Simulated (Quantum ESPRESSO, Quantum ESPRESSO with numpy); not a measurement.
# Strain and the band edges of RbBr, part 2 of 2

What does a small strain do to the gap and valleys of RbBr?

Quantum ESPRESSO 7.5; DFT PBE, scalar-relativistic, plane waves, PseudoDojo norm-conserving pseudopotentials.

So far. Step 6 (Ground state of the strained cell: uniform, -1 %): The run ends at a pressure of 1.49 GPa. Step 8 (Ground state of the strained cell: along z, +1 %): The run ends at a pressure of 0.80 GPa.

The database entry behind the starting cell differs from later determinations by our own check (about 0.5 % short), so it need not match the best structure at ambient conditions.

### Step 10. Ground state of the strained cell: along z, -1 %

The same strain reversed: the difference of the two runs gives the linear term.

The cell differs from the one that the last finished run ended in (a 4.871 → 4.822 Å, b 4.871 → 4.822 Å, α 60.2 → 59.8°, β 60.2 → 59.8°, γ 59.7 → 60.3°).

Contents of scf.in:

```
 &control
    calculation='scf',
    prefix='x',
    outdir='./tmp',
    pseudo_dir='./pseudo',
    tprnfor=.true.,
    tstress=.true.,
 /
 &system
    ibrav=0,
    nat=2,
    ntyp=2,
    ecutwfc=46.0,
    occupations='fixed',
    nbnd=10,
 /
 &electrons
    conv_thr=1.0d-10,
    mixing_beta=0.7,
    electron_maxstep=100,
 /
ATOMIC_SPECIES
 Rb     85.4678  Rb.upf
 Br     79.9040  Br.upf
CELL_PARAMETERS angstrom
     0.000000000    3.427000000    3.392730000
     3.427000000    0.000000000    3.392730000
     3.427000000    3.427000000    0.000000000
ATOMIC_POSITIONS crystal
 Rb     0.000000000   0.000000000   0.000000000
 Br     0.500000000   0.500000000   0.500000000
K_POINTS automatic
 6 6 6 0 0 0
```

Run with:

```
$ OMP_NUM_THREADS=1 mpirun -n 4 pw.x -nk 4 -in scf.in > scf.out
```

Log:

```text
[banner, memory and clock lines left out]
Program PWSCF v.7.5

     Message from routine setup:
     using ibrav=0 with symmetry is DISCOURAGED, use correct ibrav instead

     G-vector sticks info

     bravais-lattice index     =            0
     lattice parameter (alat)  =       9.1129  a.u.
     unit-cell volume          =     537.7793 (a.u.)^3
     number of atoms/cell      =            2
     number of atomic types    =            2
     number of electrons       =        16.00
[...]
atom    2 type  2   force =     0.00000000   -0.00000000   -0.00000000

     Total force =     0.000000     Total SCF correction =     0.000000

     Computing stress (Cartesian axis) and pressure

          total   stress  (Ry/bohr**3)                   (kbar)     P=       11.32
   0.00006879   0.00000000   0.00000000           10.12        0.00        0.00
   0.00000000   0.00006879   0.00000000            0.00       10.12        0.00
   0.00000000  -0.00000000   0.00009325            0.00       -0.00       13.72

     XML data file, charge density, pseudopotentials, collected wavefunctions
[key lines of the parts left out:]
!    total energy              =     -85.73222038 Ry
convergence has been achieved in   9 iterations
```

The job ended after 4.7 s (4 MPI ranks of Intel Xeon Platinum 8559C (Emerald Rapids), shared host; peak memory 0.25 GiB).

The run ends at a pressure of 1.13 GPa.

### Step 11. Strained cell: along z, -1 %

Contents of bands.in:

```
 &control
  verbosity = 'high'
    calculation='bands',
    prefix='x',
    outdir='./tmp',
    pseudo_dir='./pseudo',
 /
 &system
  nbnd = 16
    ibrav=0,
    nat=2,
    ntyp=2,
    ecutwfc=46.0,
    occupations='fixed',
 /
 &electrons
  diago_full_acc = .true.
  diago_thr_init = 1.0d-9
    conv_thr=1.0d-10,
    mixing_beta=0.7,
    electron_maxstep=100,
 /
ATOMIC_SPECIES
 Rb     85.4678  Rb.upf
 Br     79.9040  Br.upf
CELL_PARAMETERS angstrom
     0.000000000    3.427000000    3.392730000
     3.427000000    0.000000000    3.392730000
     3.427000000    3.427000000    0.000000000
ATOMIC_POSITIONS crystal
 Rb     0.000000000   0.000000000   0.000000000
 Br     0.500000000   0.500000000   0.500000000
K_POINTS crystal
 2
   0.000000000  0.000000000  0.000000000 1
   0.000000000  0.000000000  0.000000000 1
```

Run with:

```
$ OMP_NUM_THREADS=1 mpirun -n 4 pw.x -nk 4 -in bands.in > bands.out
```

Log:

```text
[banner, memory and clock lines left out]
Program PWSCF v.7.5

     Atomic positions and unit cell read from directory:
     ./tmp/x.save/

     Message from routine setup:
     using ibrav=0 with symmetry is DISCOURAGED, use correct ibrav instead

     Message from routine divide_et_impera:
     suboptimal parallelization: some nodes have no k-points

     G-vector sticks info

     bravais-lattice index     =            0
     lattice parameter (alat)  =       9.1129  a.u.
     unit-cell volume          =     537.7793 (a.u.)^3
     number of atoms/cell      =            2
[...]
Band Structure Calculation
     Davidson diagonalization with overlap

     Computing kpt #:     1  of     1 on this pool

     ethr =  1.00E-09,  avg # of iterations = 82.0

     End of band structure calculation

          k = 0.0000 0.0000 0.0000 (  2757 PWs)   bands (ev):

   -23.0635 -10.8561  -7.1373  -7.1352  -7.1352   1.3323   1.3323   1.3448
     5.7274   8.6062   8.6062   8.6670   9.4961   9.5495  12.3252  17.1705

          k = 0.0000 0.0000 0.0000 (  2757 PWs)   bands (ev):

   -23.0635 -10.8561  -7.1373  -7.1352  -7.1352   1.3323   1.3323   1.3448
     5.7274   8.6062   8.6062   8.6670   9.4961   9.5495  12.3252  17.1705

     XML data file, pseudopotentials, collected wavefunctions
```

Elapsed: 1.7 s, on 4 MPI ranks; peak memory 0.25 GiB.

From the highest filled level of the list; bands 1 to 8 are filled. Levels at the listed points:

```
k1  k2  k3  band 6 (eV)  band 7 (eV)  band 8 (eV)  band 9 (eV)  band 10 (eV)  band 11 (eV)
 0   0   0      -0.0125      -0.0125            0        4.383         7.261         7.261
 0   0   0      -0.0125      -0.0125            0        4.383         7.261         7.261
```

### Step 12. Ground state of the strained cell: shear along [111], +1 %

A shear along [111] gives the trigonal potential and C44.

The cell differs from the one that the last finished run ended in (a 4.822 → 4.895 Å, b 4.822 → 4.895 Å, c 4.847 → 4.895 Å, α 59.8 → 58.7°, β 59.8 → 58.7°, γ 60.3 → 58.7°).

scf.in, as its differences from that of step 10:

```diff
@@ -25,5 +25,5 @@
 CELL_PARAMETERS angstrom
-     0.000000000    3.427000000    3.392730000
-     3.427000000    0.000000000    3.392730000
-     3.427000000    3.427000000    0.000000000
+     0.068540000    3.461270000    3.461270000
+     3.461270000    0.068540000    3.461270000
+     3.461270000    3.461270000    0.068540000
 ATOMIC_POSITIONS crystal
```

Run with:

```
$ OMP_NUM_THREADS=1 mpirun -n 4 pw.x -nk 4 -in scf.in > scf.out
```

Log:

```text
[banner, memory and clock lines left out]
Program PWSCF v.7.5

     Message from routine setup:
     using ibrav=0 with symmetry is DISCOURAGED, use correct ibrav instead

     G-vector sticks info

     bravais-lattice index     =            0
     lattice parameter (alat)  =       9.2511  a.u.
     unit-cell volume          =     543.0496 (a.u.)^3
     number of atoms/cell      =            2
     number of atomic types    =            2
     number of electrons       =        16.00
[...]
atom    2 type  2   force =     0.00000000   -0.00000000   -0.00000000

     Total force =     0.000000     Total SCF correction =     0.000000

     Computing stress (Cartesian axis) and pressure

          total   stress  (Ry/bohr**3)                   (kbar)     P=        9.54
   0.00006487  -0.00000537  -0.00000537            9.54       -0.79       -0.79
  -0.00000537   0.00006487  -0.00000537           -0.79        9.54       -0.79
  -0.00000537  -0.00000537   0.00006487           -0.79       -0.79        9.54

     XML data file, charge density, pseudopotentials, collected wavefunctions
[key lines of the parts left out:]
!    total energy              =     -85.73256366 Ry
convergence has been achieved in   9 iterations
```

The job ended after 4.4 s (4 MPI ranks; peak memory 0.25 GiB).

The run ends at a pressure of 0.95 GPa.

### Step 13. Strained cell: shear along [111], +1 %

bands.in, as its differences from that of step 11:

```diff
@@ -26,5 +26,5 @@
 CELL_PARAMETERS angstrom
-     0.000000000    3.427000000    3.392730000
-     3.427000000    0.000000000    3.392730000
-     3.427000000    3.427000000    0.000000000
+     0.068540000    3.461270000    3.461270000
+     3.461270000    0.068540000    3.461270000
+     3.461270000    3.461270000    0.068540000
 ATOMIC_POSITIONS crystal
```

Run with:

```
$ OMP_NUM_THREADS=1 mpirun -n 4 pw.x -nk 4 -in bands.in > bands.out
```

Log:

```text
[banner, memory and clock lines left out]
Program PWSCF v.7.5

     Atomic positions and unit cell read from directory:
     ./tmp/x.save/

     Message from routine setup:
     using ibrav=0 with symmetry is DISCOURAGED, use correct ibrav instead

     Message from routine divide_et_impera:
     suboptimal parallelization: some nodes have no k-points

     G-vector sticks info

     bravais-lattice index     =            0
     lattice parameter (alat)  =       9.2511  a.u.
     unit-cell volume          =     543.0496 (a.u.)^3
     number of atoms/cell      =            2
[...]
Band Structure Calculation
     Davidson diagonalization with overlap

     Computing kpt #:     1  of     1 on this pool

     ethr =  1.00E-09,  avg # of iterations = 71.0

     End of band structure calculation

          k = 0.0000 0.0000 0.0000 (  2801 PWs)   bands (ev):

   -23.1533 -10.9113  -7.2252  -7.2239  -7.2239   1.2392   1.2883   1.2883
     5.6337   8.4099   8.6340   8.6340   9.4513   9.4513  12.2384  17.0795

          k = 0.0000 0.0000 0.0000 (  2801 PWs)   bands (ev):

   -23.1533 -10.9113  -7.2252  -7.2239  -7.2239   1.2392   1.2883   1.2883
     5.6337   8.4099   8.6340   8.6340   9.4513   9.4513  12.2384  17.0795

     XML data file, pseudopotentials, collected wavefunctions
```

The job ended after 1.7 s (4 MPI ranks; peak memory 0.25 GiB; 6 s of CPU time).

From the highest filled level of the list; bands 1 to 8 are filled. Levels at the listed points:

```
k1  k2  k3  band 6 (eV)  band 7 (eV)  band 8 (eV)  band 9 (eV)  band 10 (eV)  band 11 (eV)
 0   0   0      -0.0491            0            0        4.345         7.122         7.346
 0   0   0      -0.0491            0            0        4.345         7.122         7.346
```

### Step 14. Ground state of the strained cell: shear along [111], -1 %

The opposite sign, so that central differences cancel the even orders.

The cell differs from the one that the last finished run ended in (a 4.895 → 4.799 Å, b 4.895 → 4.799 Å, c 4.895 → 4.799 Å, α 58.7 → 61.3°, β 58.7 → 61.3°, γ 58.7 → 61.3°).

scf.in, as its differences from that of step 12:

```diff
@@ -25,5 +25,5 @@
 CELL_PARAMETERS angstrom
-     0.068540000    3.461270000    3.461270000
-     3.461270000    0.068540000    3.461270000
-     3.461270000    3.461270000    0.068540000
+    -0.068540000    3.392730000    3.392730000
+     3.392730000   -0.068540000    3.392730000
+     3.392730000    3.392730000   -0.068540000
 ATOMIC_POSITIONS crystal
```

Run with:

```
$ OMP_NUM_THREADS=1 mpirun -n 4 pw.x -nk 4 -in scf.in > scf.out
```

Log:

```text
[banner, memory and clock lines left out]
Program PWSCF v.7.5

     Message from routine setup:
     using ibrav=0 with symmetry is DISCOURAGED, use correct ibrav instead

     G-vector sticks info

     bravais-lattice index     =            0
     lattice parameter (alat)  =       9.0679  a.u.
     unit-cell volume          =     543.0474 (a.u.)^3
     number of atoms/cell      =            2
     number of atomic types    =            2
     number of electrons       =        16.00
[...]
atom    2 type  2   force =     0.00000000   -0.00000000   -0.00000000

     Total force =     0.000000     Total SCF correction =     0.000000

     Computing stress (Cartesian axis) and pressure

          total   stress  (Ry/bohr**3)                   (kbar)     P=        9.54
   0.00006486   0.00000468   0.00000468            9.54        0.69        0.69
   0.00000468   0.00006486   0.00000468            0.69        9.54        0.69
   0.00000468   0.00000468   0.00006486            0.69        0.69        9.54

     XML data file, charge density, pseudopotentials, collected wavefunctions
[key lines of the parts left out:]
!    total energy              =     -85.73256988 Ry
convergence has been achieved in   9 iterations
```

It took 4.4 s on 4 MPI ranks; peak memory 0.25 GiB; 17 s of CPU time.

The run ends at a pressure of 0.95 GPa.

### Step 15. Strained cell: shear along [111], -1 %

bands.in, as its differences from that of step 13:

```diff
@@ -26,5 +26,5 @@
 CELL_PARAMETERS angstrom
-     0.068540000    3.461270000    3.461270000
-     3.461270000    0.068540000    3.461270000
-     3.461270000    3.461270000    0.068540000
+    -0.068540000    3.392730000    3.392730000
+     3.392730000   -0.068540000    3.392730000
+     3.392730000    3.392730000   -0.068540000
 ATOMIC_POSITIONS crystal
```

Run with:

```
$ OMP_NUM_THREADS=1 mpirun -n 4 pw.x -nk 4 -in bands.in > bands.out
```

Log:

```text
[banner, memory and clock lines left out]
Program PWSCF v.7.5

     Atomic positions and unit cell read from directory:
     ./tmp/x.save/

     Message from routine setup:
     using ibrav=0 with symmetry is DISCOURAGED, use correct ibrav instead

     Message from routine divide_et_impera:
     suboptimal parallelization: some nodes have no k-points

     G-vector sticks info

     bravais-lattice index     =            0
     lattice parameter (alat)  =       9.0679  a.u.
     unit-cell volume          =     543.0474 (a.u.)^3
     number of atoms/cell      =            2
[...]
Band Structure Calculation
     Davidson diagonalization with overlap

     Computing kpt #:     1  of     1 on this pool

     ethr =  1.00E-09,  avg # of iterations = 74.0

     End of band structure calculation

          k = 0.0000 0.0000 0.0000 (  2823 PWs)   bands (ev):

   -23.1532 -10.9114  -7.2246  -7.2246  -7.2235   1.2566   1.2566   1.3025
     5.6340   8.4786   8.4786   8.7214   9.4512   9.4512  12.2388  17.0567

          k = 0.0000 0.0000 0.0000 (  2823 PWs)   bands (ev):

   -23.1532 -10.9114  -7.2246  -7.2246  -7.2235   1.2566   1.2566   1.3025
     5.6340   8.4786   8.4786   8.7214   9.4512   9.4512  12.2388  17.0567

     XML data file, pseudopotentials, collected wavefunctions
```

It took 1.7 s on 4 MPI ranks; peak memory 0.25 GiB; 5.9 s of CPU time.

From the highest filled level of the list; bands 1 to 8 are filled. Levels at the listed points:

```
k1  k2  k3  band 6 (eV)  band 7 (eV)  band 8 (eV)  band 9 (eV)  band 10 (eV)  band 11 (eV)
 0   0   0      -0.0459      -0.0459            0        4.332         7.176         7.176
 0   0   0      -0.0459      -0.0459            0        4.332         7.176         7.176
```

### Step 16. Deformation potentials

Levels of different cells share no zero. Differences between bands need none; single edges are taken against the potential at the nuclei and a deep semicore band.

This step: DFT PBE, scalar-relativistic, plane waves, PseudoDojo norm-conserving pseudopotentials (Quantum ESPRESSO with numpy post-processing).

This step gave:

| Item | Value |
| --- | --- |
| bulk modulus | 16.6 GPa |
| conduction volume potential | -0.409 eV, from the deepest semicore band |
| valence volume potential | 2.148 eV, from the deepest semicore band |
| C11 | 38.9 GPa |
| C12 | 5.4 GPa |
| C44 | 3.7 GPa |
| shear deformation potential b | -0.384 eV (Bir-Pikus, valence band at Γ) |
| shear deformation potential d | -0.915 eV (Bir-Pikus, valence band at Γ) |
| effective acoustic potentials | 0.41, 2.53 eV, electrons and holes, as the scattering model takes them: the volume part, with a shear part where a uniaxial potential or b and d were obtained; below cubic symmetry the r.m.s. over the strain directions that were run, each counted once |
| volume deformation potential of the gap | -2.557 eV, dE_gap/dlnV |
| pressure coefficient of the gap | 154 meV/GPa |

Central differences at +-0.01; hydro per unit volume strain; trig: xy = yz = xz; mean over a degenerate set; potential at the nuclei: smooth potential under a Gaussian of 0.2 Å, mean over atoms; neither reference gives absolute potentials. Deformation, by row:

```
strain        band  point  kx (Å⁻¹)  ky (Å⁻¹)  kz (Å⁻¹)  dE/d(strain), from the electrostatic potential at the nuclei (eV)  the same from the deepest semicore band (eV)  lowest branch less the mean (eV)  highest branch less the mean (eV)
 hydro  conduction      Γ         0         0         0                                                             -1.468                                        -0.409                                 -                                  -
 hydro     valence      Γ         0         0         0                                                              1.089                                         2.148                                 0                                  0
    zz  conduction      Γ         0         0         0                                                             -1.465                                        -0.404                                 -                                  -
    zz     valence      Γ         0         0         0                                                              1.087                                         2.148                            -0.768                              0.384
  trig  conduction      Γ         0         0         0                                                             -0.013                                        -0.009                                 -                                  -
  trig     valence      Γ         0         0         0                                                              0.004                                         0.008                            -3.168                              1.584
```

One per cent more volume, by uniform scaling, moves the gap of 4.37 eV by -26 meV.

### Step 17. Summary of results

* bulk modulus: 16.6 GPa
* conduction volume potential: -0.409 eV, from the deepest semicore band
* valence volume potential: 2.148 eV, from the deepest semicore band
* C11: 38.9 GPa
* C12: 5.4 GPa
* C44: 3.7 GPa
* shear deformation potential b: -0.384 eV (Bir-Pikus, valence band at Γ)
* shear deformation potential d: -0.915 eV (Bir-Pikus, valence band at Γ)
* effective acoustic potentials: 0.41, 2.53 eV, electrons and holes, as the scattering model takes them: the volume part, with a shear part where a uniaxial potential or b and d were obtained; below cubic symmetry the r.m.s. over the strain directions that were run, each counted once
* volume deformation potential of the gap: -2.557 eV, dE_gap/dlnV
* pressure coefficient of the gap: 154 meV/GPa

**Reading.** The gap changes by -2.56 eV per unit of uniform volume strain, and by 154 meV per GPa of hydrostatic pressure. Uniform shrinking of the cell opens the gap. Differences between bands need no reference. Shifts of a single edge depend on the reference, and neither one used here is absolute. Spin–orbit coupling is left out, which can shift and split bands of the heavier elements.

[Launcher and loader lines and one remark on files are left out of these logs.]

[Logs are printed without paths, hosts, clocks, repeated set-up lines and the standing remarks that a program may print on its own settings, such as how far it seeks lower states.]

[Hosts, paths, dates, database ids (printed as entryN), source tags and the programs' standing remarks are cut or masked in the printed files.]
